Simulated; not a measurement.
**V_K (+1) in a 54-atom cell of K2TiF6 (P-3m1)**

Aim: the structure, spin and electronic states of V_K in K2TiF6 (P-3m1) with charge +1. The model is a cell of 54 host atoms with 1 K taken out.

Calculated with an electronic-structure code; plane-wave PAW DFT, PBEsol, HSE06 and PBE0 form with 0.429 exact exchange; relaxation and single points of a defect supercell at fixed charge in a uniform background.

This is a report of a sequence of runs, with most program output left out.

In doubt: the hybrid run may have settled on a false gap or state (steps 3, 5, 6), so the values of those runs are not to be relied on.

**1. Set-up**

The cell holds 53 atoms: 11 K, 6 Ti and 36 F. Its edges and angles: a = 9.892 Å, b = 9.892 Å, c = 9.271 Å, α = 90.0°, β = 90.0°, γ = 120.0°. It derives from K2TiF6 (space group P-3m1). Nearest the centre at fractional (0.667, 0.667, 0.650): F44 at 2.81 Å, F37 at 2.81 Å, F41 at 2.81 Å, F50 at 2.88 Å, F51 at 2.88 Å, F49 at 2.88 Å, F52 at 2.88 Å, F47 at 2.88 Å. The cell carries charge +1.

As a file:

```xyz
53
Lattice="8.5671 4.9462 0.0000 -8.5671 4.9462 0.0000 0.0000 0.0000 9.2708" Properties=species:S:1:pos:R:3 pbc="T T T"
K    -5.7114    3.2975    3.2439
K     0.0000    3.2974    3.2439
K     5.7114    3.2975    3.2439
K    -2.8557    1.6487    1.3915
K     2.8557    1.6487    1.3915
K     0.0000    6.5950    1.3915
Ti    0.0000    0.0000    0.0000
Ti   -2.8558    4.9462    0.0000
Ti    2.8558    4.9462    0.0000
F     1.3456    0.7769    3.5904
F    -1.5101    5.7231    3.5904
F     4.2014    5.7231    3.5904
F    -1.3456    0.7769    3.5904
F    -4.2014    5.7231    3.5904
F     1.5101    5.7231    3.5904
F    -2.8558    3.3924    3.5904
F     2.8558    3.3924    3.5904
F     0.0000    8.3386    3.5904
F     0.0000    1.5538    1.0450
F    -2.8558    6.5000    1.0450
F     2.8558    6.5000    1.0450
F    -4.2014    4.1693    1.0450
F     1.5101    4.1693    1.0450
F     7.2215    4.1693    1.0450
F    -7.2215    4.1693    1.0450
F    -1.5101    4.1693    1.0450
F     4.2014    4.1693    1.0450
K    -5.7114    3.2975    7.8794
K     0.0000    3.2974    7.8794
K     5.7114    3.2975    7.8794
K    -2.8557    1.6487    6.0269
K     2.8557    1.6487    6.0269
Ti    0.0000    0.0000    4.6354
Ti   -2.8558    4.9462    4.6354
Ti    2.8558    4.9462    4.6354
F     1.3456    0.7769    8.2258
F    -1.5101    5.7231    8.2258
F     4.2014    5.7231    8.2258
F    -1.3456    0.7769    8.2258
F    -4.2014    5.7231    8.2258
F     1.5101    5.7231    8.2258
F    -2.8558    3.3924    8.2258
F     2.8558    3.3924    8.2258
F     0.0000    8.3386    8.2258
F     0.0000    1.5538    5.6804
F    -2.8558    6.5000    5.6804
F     2.8558    6.5000    5.6804
F    -4.2014    4.1693    5.6804
F     1.5101    4.1693    5.6804
F     7.2215    4.1693    5.6804
F    -7.2215    4.1693    5.6804
F    -1.5101    4.1693    5.6804
F     4.2014    4.1693    5.6804
```

Known beforehand: the electronic dielectric constant, (2.35, 2.35, 2.30), and the static one, (9.46, 9.46, 10.69), computed on the host (DFPT, PBEsol).

The cell's shortest repeat is 9.3 Å.

**2. Geometry, PBEsol**

Random displacements of about 0.05 Å break the site symmetry at the start, so that the relaxation can reach a distorted minimum if there is one. Forces are taken at one point at (¼, ¼, ¼). The cell holds 1 electron fewer than the neutral one, with a uniform background that keeps it neutral on the whole.

A first try with fixed occupations did not converge (60 cycles in all, 1.9 s). This run has a Fermi–Dirac width of 0.01 eV.

Contents of qp1.relax_smeared/input.yaml:

```yaml
crystal:
  lattice:
    - [8.56710569, 4.94622077, 0.0]
    - [-8.56710569, 4.94622077, 0.0]
    - [0.0, 0.0, 4.63540448]
  atoms:
    - { symbol: K, position: [0.0, 0.666667, 0.699813] }
    - { symbol: K, position: [0.333333, 0.333333, 0.699813] }
    - { symbol: K, position: [0.666667, 0.0, 0.699813] }
    - { symbol: K, position: [0.0, 0.333333, 0.300187] }
    - { symbol: K, position: [0.333333, 0.0, 0.300187] }
    - { symbol: K, position: [0.666667, 0.666667, 0.300187] }
    - { symbol: Ti, position: [0.0, 0.0, 0.0] }
    - { symbol: Ti, position: [0.333333, 0.666667, 0.0] }
[... 15 atom lines left out ...]
    - { symbol: F, position: [0.842929, 0.0, 0.225446] }
    - { symbol: F, position: [0.0, 0.842929, 0.225446] }
    - { symbol: F, position: [0.333333, 0.509596, 0.225446] }
    - { symbol: F, position: [0.666667, 0.176262, 0.225446] }
  supercell: [1, 1, 2]
  defects: [{ vacancy: 32 }]
total_charge: 1
basis:
  ecutwfc: 420
  xc_grid: 2
hamiltonian:
  xc: pbesol
kpoints:
  mp_grid: { grid: [1, 1, 1], shift: [0.25, 0.25, 0.25] }
scf:
  occupations: { method: fermi_dirac, width: 0.01 }
  max_iter: 60
output:
  forces: true
  charged_corrections:
    epsilon: [2.35, 2.35, 2.3]
    static_epsilon: [9.46, 9.46, 10.69]
    defect_position: [0.666667, 0.666667, 0.650093]
relax:
  f_tol: 0.02
  max_steps: 60
  random_displacement: { amplitude: 0.05, seed: 8946 }
checkpoint:
  write: "../qp1.relax_smeared.run"
  compress: false
  write_wavefunctions: true
  write_every: 100000
```

The run is started by

```bash
$ dft run input.yaml --threads 32 --pin off --max-ram 84787MiB --backend cuda --events-out ev --progress --plain --runs-dir out --max-vram 78GiB
```

Elapsed: 4.5 s, on 1 × NVIDIA GB200 with 32 threads of Arm Neoverse V2, shared host; peak memory 1.4 GiB; 16 s of CPU time.

Relaxation path:

```tsv
step	energy less that of the first step (eV)	largest force component (eV/Å)
1	0.0000	1.5110
2	-0.4609	0.7712
3	-0.6166	0.0632
4	-0.6198	0.0287
5	-0.6206	0.0044
```

The atoms that moved most (Å, from the sites as typed, ahead of the random displacement, the mean shift of all atoms taken out):

```tsv
atom	dx	dy	dz	length
K29	0.000	0.207	-0.134	0.247
K28	-0.179	-0.103	-0.132	0.245
K30	0.178	-0.103	-0.133	0.245
F49	0.051	-0.081	-0.036	0.102
F52	-0.052	-0.081	-0.034	0.102
F50	-0.043	0.083	-0.034	0.100
F51	0.042	0.083	-0.032	0.098
F18	0.000	0.073	-0.064	0.097
```

The largest force component ends at 0.0044 eV/Å, within the tolerance of 0.02 eV/Å. The energy fell by 0.62 eV, counted from the randomly displaced start.

The atoms nearest to the centre after the run:

```tsv
atom	distance (Å)
F44	2.893
F41	2.895
F37	2.900
F47	2.966
F51	2.967
F50	2.973
F46	2.977
F49	2.978
F52	2.984
```

**3. Relaxing the atoms, HSE06**

A change of functional changes the forces, most of all where a carrier localises, so the structure is relaxed again under HSE06.

The sampling is now the zone centre alone.

Contents of qp1.hrelax/input.yaml:

```yaml
crystal:
  checkpoint: "../qp1.relax_smeared.run"
  host: checkpoint
total_charge: 1
basis:
  ecutwfc: 420
  xc_grid: 2
hamiltonian:
  xc: hse06
kpoints:
  mp_grid: { grid: [1, 1, 1] }
scf:
  occupations: { method: fermi_dirac, width: 0.01 }
  max_iter: 60
output:
  forces: true
  charged_corrections:
    epsilon: [2.35, 2.35, 2.3]
    static_epsilon: [9.46, 9.46, 10.69]
    defect_position: [0.666667, 0.666667, 0.650093]
relax:
  f_tol: 0.03
  max_steps: 40
  escape_saddle: false
checkpoint:
  read: "../qp1.relax_smeared.run"
  write: "../qp1.hrelax.run"
  compress: false
  write_wavefunctions: true
  write_every: 100000
```

The job ended after 17 s (1 × NVIDIA GB200 with 32 threads; peak memory 1.5 GiB; 44 s of CPU time).

Step by step:

```tsv
step	energy less that of the first step (eV)	largest force component (eV/Å)
1	0.0000	0.1824
2	-0.0379	0.0938
3	-0.0413	0.0408
4	-0.0427	0.0064
```

The atoms that moved most (Å):

```tsv
atom	dx	dy	dz	length
F17	-0.020	0.001	0.025	0.032
F13	-0.008	-0.024	0.020	0.032
F16	0.018	0.002	0.025	0.031
F10	0.005	-0.023	0.018	0.029
F14	0.009	0.010	0.024	0.027
F52	0.017	0.021	-0.002	0.027
F49	-0.015	0.021	0.000	0.026
F24	0.002	-0.009	-0.023	0.025
```

The largest force component ends at 0.0064 eV/Å, within the tolerance of 0.03 eV/Å. The energy fell by 0.04 eV.

Neighbours of the ideal centre at the end:

```tsv
atom	distance (Å)
F44	2.890
F41	2.891
F37	2.897
F51	2.945
F47	2.946
F50	2.950
F49	2.952
F46	2.957
F52	2.958
```

**4. Levels and charges at this geometry**

This run also reports how far each state near the gap is spread.

Contents of qp1.hyb/input.yaml:

```yaml
crystal:
  checkpoint: "../qp1.hrelax.run"
  host: checkpoint
total_charge: 1
basis:
  ecutwfc: 420
  xc_grid: 2
hamiltonian:
  xc: hse06
kpoints:
  mp_grid: { grid: [1, 1, 1] }
scf:
  occupations: { method: fermi_dirac, width: 0.01 }
  max_iter: 60
output:
  forces: true
  charged_corrections:
    epsilon: [2.35, 2.35, 2.3]
    static_epsilon: [9.46, 9.46, 10.69]
    defect_position: [0.666667, 0.666667, 0.650093]
  eigenvalues: true
  eigenstates: { localisation: true }
checkpoint:
  read: "../qp1.hrelax.run"
  write: "../qp1.hyb.run"
  compress: false
  write_wavefunctions: false
  write_every: 100000
```

Wall time 5.2 s (1 × NVIDIA GB200 with 32 threads); peak memory 1.6 GiB; 15 s of CPU time.

From eigenstates.tsv, first k-point; energies on the run's zero. The participation number counts the atoms that a state is spread over, of 53; bands count from 0.

```tsv
spin	band	energy (eV)	occupation	participation	largest share on	share
both	205	-0.582	2.00	21.0	F17	0.11
both	206	-0.581	2.00	24.4	F12	0.07
both	207	-0.580	2.00	24.3	F17	0.07
both	208	-0.554	2.00	34.6	F36	0.03
both	209	-0.542	2.00	24.1	F44	0.07
both	210	-0.542	2.00	24.1	F37	0.08
both	211	-0.256	0.00	34.8	F10	0.04
both	212	6.807	0.00	8.2	Ti35	0.18
both	213	6.855	0.00	5.2	Ti35	0.26
both	214	6.855	0.00	5.2	Ti33	0.26
both	215	6.870	0.00	6.1	Ti9	0.33
```

Under HSE06 at the zone centre alone, the highest filled state is spread over 24 of 53 atoms, and the lowest empty one, 0.29 eV above it, is spread over 35 of 53 atoms.

**5. Single point**

The energy is taken again at one point at (¼, ¼, ¼), on the same structure.

The sampling is now one point at (¼, ¼, ¼).

qp1.hybq/input.yaml, as its differences from qp1.hyb/input.yaml of step 4:

```diff
@@ -10,3 +10,3 @@
 kpoints:
-  mp_grid: { grid: [1, 1, 1] }
+  mp_grid: { grid: [1, 1, 1], shift: [0.25, 0.25, 0.25] }
 scf:
@@ -21,6 +21,5 @@
   eigenvalues: true
-  eigenstates: { localisation: true }
 checkpoint:
   read: "../qp1.hrelax.run"
-  write: "../qp1.hyb.run"
+  write: "../qp1.hybq.run"
   compress: false
```

Elapsed: 70 s, on 1 × NVIDIA GB200 with 32 threads; peak memory 2 GiB; 2.3 min of CPU time.

Under HSE06 at one point at (¼, ¼, ¼) the largest force component on this structure is 0.14 eV/Å, so it isn't at rest in these settings. Filled and empty levels lie 0.18 eV apart.

**6. Single point, PBE0 form with 0.429 exact exchange**

PBE0 form with 0.429 exact exchange on the same structure is run to see how far the result rests on the functional; the sampling changes too, to the zone centre alone, so differences hold both changes.

The sampling is now the zone centre alone.

qp1.hyb2/input.yaml, as its differences from qp1.hybq/input.yaml of step 5:

```diff
@@ -8,5 +8,5 @@
 hamiltonian:
-  xc: hse06
+  xc: { preset: pbe0, exx: 0.429 }
 kpoints:
-  mp_grid: { grid: [1, 1, 1], shift: [0.25, 0.25, 0.25] }
+  mp_grid: { grid: [1, 1, 1] }
 scf:
@@ -23,3 +23,3 @@
   read: "../qp1.hrelax.run"
-  write: "../qp1.hybq.run"
+  write: "../qp1.hyb2.run"
   compress: false
```

Wall time 20 s (1 × NVIDIA GB200 with 32 threads); peak memory 1.6 GiB; 42 s of CPU time.

Under PBE0 form with 0.429 exact exchange at the zone centre alone the largest force component on this structure is 0.29 eV/Å, so it isn't at rest in these settings. Filled and empty levels lie 1.47 eV apart, against 0.29 eV under HSE06 at the same k-points.

**7. Results**

```
charge                                                                 : +1
total moment                                                           : none, the run has no spin polarisation
energy over the lowest state of this charge, uncorrected               : 4.04 eV
energy gained in the first finished relaxation of this state as set up : 0.62 eV, from the randomly displaced start
largest displacement from the ideal sites (HSE06)                      : 0.24 Å, counted against the far atoms
atoms nearest to the centre (HSE06)                                    : F 2.89, F 2.89, F 2.90, F 2.94, F 2.95, F 2.95, F 2.95, F 2.96, F 2.96 Å
highest filled state at the first k-point                              : spread over 24 of 53 atoms
lowest empty state at the first k-point                                : 0.29 eV above it, spread over 35 of 53 atoms
```

In words: At charge +1 the cell relaxes by 0.62 eV from its start (a figure that depends in part on that start) in its first finished relaxation; after the last one (HSE06) atoms stand up to 0.24 Å from the ideal sites; at the first k-point the highest filled state is spread over 24 of 53 atoms and the lowest empty one lies 0.29 eV above it. Another run of this charge, with another spin or start, lies 4.04 eV lower under PBE0 form with 0.429 exact exchange at the zone centre alone, so this is not the ground state. The energy fell by 0.621 eV from the randomly displaced start; against the sites as typed, K29 ends farthest off, by 0.25 Å, once the mean shift is taken out. Under HSE06, first to last step the energy falls by 0.043 eV; the largest move, 0.032 Å, is that of F17 and 1 other atom alike. Under HSE06 at one point at (¼, ¼, ¼) the largest force component on this structure is 0.14 eV/Å, so it isn't at rest in these settings. Fixed occupations did not converge here, and a width of 0.01 eV did. What this leaves open: sampling at the zone centre alone can move energies of charged and open-shell states by tenths of an eV or more in cells of this size; the structures are those of HSE06; force components of up to 0.29 eV/Å remain in a run at the final settings.

[Logs are printed without paths, hosts, clocks, repeated set-up lines and the standing remarks that a program may print on its own settings, such as how far it seeks lower states.]

[Hosts, paths, dates, database ids (printed as entryN), source tags and the programs' standing remarks are cut or masked in the printed files.]

[A defect's name tells the site on which it was built; relaxed atoms can leave that site.]

[For some hosts the program warned that the k-mesh of the response run may be too coarse for force constants and the static dielectric constant; such warnings are not shown here.]
